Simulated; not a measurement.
# CdO (Monteponite, Fm-3m): cost and accuracy of phonon frequencies, part 2 of 2

Wanted: the same phonon run on CdO (Monteponite, Fm-3m) at several levels of theory.

DFT PBEsol, scalar-relativistic, plane waves, PAW; PAW set soft_1 (the session's first sound run).

So far, highest optical mode at the zone centre (no LO-TO term) (cm⁻¹): step 4 (phonons at this level, level PBEsol, PAW; PAW set soft 1) 254; step 6 (LDA, PAW; PAW set soft_1, cell volume -3.5 %) 268; step 8 (PBE, PAW; PAW set soft_1, cell volume +5.0 %) 228.

### Step 9. Relaxation at the next level, level PBE+D3(BJ), PAW; PAW set soft 1, dispersion d3bj

PBE is the common GGA; it tends to give cells a little large. A dispersion correction is added, which pulls weakly bound parts together and so changes the cell and the soft modes. The cell is relaxed at this level first, starting from the base cell; the level goes from PBEsol, PAW; PAW set soft_1 to PBE+D3(BJ), PAW; PAW set soft_1. More than one thing changes, so a shift can't be laid on one alone.

This step: DFT PBE+D3(BJ), scalar-relativistic, plane waves, PAW; PAW set soft_1.

File input.yaml:

```yaml
crystal:
  lattice:
    - [0.0, 2.3452758414, 2.3452758414]
    - [2.3452758414, 0.0, 2.3452758414]
    - [2.3452758414, 2.3452758414, 0.0]
  atoms:
    - { symbol: Cd, position: [0.0, 0.0, 0.0] }
    - { symbol: O, position: [0.5, 0.5, 0.5] }
kpoints:
  mp_grid: { grid: [16, 16, 16] }
hamiltonian:
  xc: pbe
  dispersion: d3bj
  pseudopotentials: { kind: paw, paw: { folder: soft_1 } }
scf:
  occupations: { method: methfessel_paxton, width: 0.2 }
output:
  forces: true
  stress: true
  eigenvalues: true
relax:
  adjacent_minimum: "off"
  f_tol: 0.001
  max_steps: 60
  cell: { stress_tol: 0.01 }
```

On the command line:

```console
$ dft run input.yaml --threads 4 --pin off --max-ram 16384MiB --backend cpu --events-out ev --progress --plain --runs-dir out
```

The job ended after 6.5 s (4 threads of Arm Neoverse V1, shared host; peak memory 0.41 GiB; 24 s of CPU time).

Relaxation path:

| step | energy less that of the first step (eV) | largest force component (eV/Å) | pressure (GPa) | volume (Å³) |
| --- | --- | --- | --- | --- |
| 1 | 0.0000 | 0.0000 | 3.30 | 25.80 |
| 2 | -0.0043 | 0.0000 | -0.57 | 26.50 |
| 3 | -0.0047 | 0.0000 | -0.02 | 26.39 |
| 4 | -0.0048 | 0.0000 | 0.00 | 26.39 |
| 5* | -0.0061 | 0.0000 | 0.07 | 26.39 |
| 6 | -0.0061 | 0.0000 | 0.00 | 26.40 |
| 7* | -0.0061 | 0.0000 | 0.00 | 26.40 |

Relaxation steps marked * repeat the geometry before them on a plane-wave basis chosen anew for their cell, so energy and pressure can jump there.

Forces are held to the 48 operations that the run works with; a distortion that breaks them can't arise in this run.

| conventional cell, symmetrised | before | after | change |
| --- | --- | --- | --- |
| a (Å) | 4.691 | 4.727 | +0.8 % |
| b (Å) | 4.691 | 4.727 | +0.8 % |
| c (Å) | 4.691 | 4.727 | +0.8 % |
| volume (Å³/atom) | 12.90 | 13.20 | +2.3 % |

Final coordinates:

```
Cd O
1.0
     0.00000    2.36348    2.36348
     2.36348    0.00000    2.36348
     2.36348    2.36348    0.00000
Cd O
1 1
Direct
  0.00000 0.00000 0.00000
  0.50000 0.50000 0.50000
```

The volume is 13.20 Å³/atom, +2.3 % against the base level.

### Step 10. Phonons at this level, level PBE+D3(BJ), PAW; PAW set soft 1, dispersion d3bj

input.yaml, the sections that differ from step 9:

```yaml
crystal:
  lattice:
    - [0.0, 2.363475299, 2.363475299]
    - [2.363475299, 0.0, 2.363475299]
    - [2.363475299, 2.363475299, 0.0]
  atoms:
    - { symbol: Cd, position: [0.0, 0.0, 0.0] }
    - { symbol: O, position: [0.5, 0.5, 0.5] }
output:
  eigenvalues: true
phonons:
  method: dfpt
# kpoints, hamiltonian, scf: as in step 9
# relax: removed
```

The job ended after 12 s (4 threads; peak memory 0.72 GiB; 43 s of CPU time).

Patterns of degenerate modes are one choice out of their space. The modes at Γ (shares of kinetic energy by element, %):

| mode | frequency (cm⁻¹) | symmetry | Cd % | O % |
| --- | --- | --- | --- | --- |
| 1 | 0.0 | acoustic | 88 | 12 |
| 2 | 0.0 | acoustic | 88 | 12 |
| 3 | 0.0 | acoustic | 88 | 12 |
| 4 | 248.8 | T1u | 12 | 88 |
| 5 | 248.8 | T1u | 12 | 88 |
| 6 | 248.8 | T1u | 12 | 88 |

The highest optical mode at the zone centre (no LO-TO term) is 248.8 cm⁻¹, -4.8 cm⁻¹ against the base run, at a volume +2.3 % from the base.

### Step 11. Side by side

Times are for 4 threads of Arm Neoverse V1, shared host. Results by setting:

| no. | level | highest optical mode at the zone centre (no LO-TO term) (cm⁻¹) | volume per atom (Å³) | time | memory (GiB) |
| --- | --- | --- | --- | --- | --- |
| 1 | PBEsol, PAW; PAW set soft_1 | 253.6 | 12.90 | 12 s | 0.72 |
| 2 | LDA, PAW; PAW set soft_1 | 267.9 | 12.45 | 11 s | 0.70 |
| 3 | PBE, PAW; PAW set soft_1 | 228.0 | 13.55 | 12 s | 0.72 |
| 4 | PBE+D3(BJ), PAW; PAW set soft_1 | 248.8 | 13.20 | 12 s | 0.72 |

### Step 12. The ladder

All rungs together, with their cost.

Cost is the CPU time of the rung's last relaxation and its phonon run. Ladder, by row:

| level | volume (Å³/atom) | gap on mesh (eV) | highest optical mode at Γ (cm⁻¹) | lowest solved mode, acoustic zeros apart (cm⁻¹) | highest frequency (cm⁻¹) | zero-point energy (eV/cell) | mean ε∞ | core-minutes |
| --- | --- | --- | --- | --- | --- | --- | --- | --- |
| PBEsol, PAW; PAW set soft_1 | 12.9 | 0 | 253.6 | 253.6 | – | – | – | 0.9 |
| LDA, PAW; PAW set soft_1 | 12.45 | 0 | 267.9 | 267.9 | – | – | – | 1.1 |
| PBE, PAW; PAW set soft_1 | 13.55 | 0 | 228 | 228 | – | – | – | 1.1 |
| PBE+D3(BJ), PAW; PAW set soft_1 | 13.2 | 0 | 248.8 | 248.8 | – | – | – | 1.1 |

### Step 13. Results

| Quantity | Value |
| --- | --- |
| highest optical mode at the zone centre (no LO-TO term), PBEsol, PAW; PAW set soft_1 | 254 cm⁻¹ |
| highest optical mode at the zone centre (no LO-TO term), LDA, PAW; PAW set soft_1 | 268 cm⁻¹ |
| highest optical mode at the zone centre (no LO-TO term), PBE, PAW; PAW set soft_1 | 228 cm⁻¹ |
| highest optical mode at the zone centre (no LO-TO term), PBE+D3(BJ), PAW; PAW set soft_1 | 249 cm⁻¹ |

Across the rungs the highest optical mode at the zone centre (no LO-TO term) spans 228 cm⁻¹ (PBE, PAW; PAW set soft_1) to 268 cm⁻¹ (LDA, PAW; PAW set soft_1), a spread of 15.7 % of the base value, while the cell spans 12.45 (LDA, PAW; PAW set soft_1) to 13.55 Å³/atom (PBE, PAW; PAW set soft_1). Rung by rung, a larger cell goes with a softer mode, which suggests that volume drives much of the spread. The phonon runs cost from 40 s (LDA, PAW; PAW set soft_1) to 43 s (PBE, PAW; PAW set soft_1) of CPU time. With no gap, or one that is small against the smearing, the frequencies hang on the k mesh and the smearing, most of all near Kohn anomalies. A semilocal functional can close a gap that the real compound would have, so the metallic treatment may be an artefact of the level. The PAW files were made for PBE and serve the other functionals too. In the phonons the program treats the change of the C6 weights of the dispersion term with coordination only in part. These are harmonic frequencies at zero temperature: anharmonic shifts, linewidths and thermal expansion are left out.

Calculation against experiment:

| quantity | measured | PBEsol, PAW; PAW set soft_1 | LDA, PAW; PAW set soft_1 | PBE, PAW; PAW set soft_1 | PBE+D3(BJ), PAW; PAW set soft_1 |
| --- | --- | --- | --- | --- | --- |
| infrared mode, zone-centre TO (cm⁻¹) | 262 | 254 (-3.2 %) | 268 (+2.3 %) | 228 (-13.0 %) | 249 (-5.0 %) |

Measured values from pmc:5244377 (2017).

How well it matches: For the infrared mode, of the levels listed nearest comes LDA, PAW; PAW set soft_1 (+2.3 %, good agreement) and farthest PBE, PAW; PAW set soft_1 (-13.0 %, a clear miss). The grades are ours: good and fair within 3 and 7 % for the infrared mode. Zero-point motion and thermal expansion are not in the computed infrared mode.

[Logs are printed without paths, hosts, clocks, repeated set-up lines and the standing remarks that a program may print on its own settings, such as how far it seeks lower states.]

[Hosts, paths, dates, database ids (printed as entryN), source tags and the programs' standing remarks are cut or masked in the printed files.]
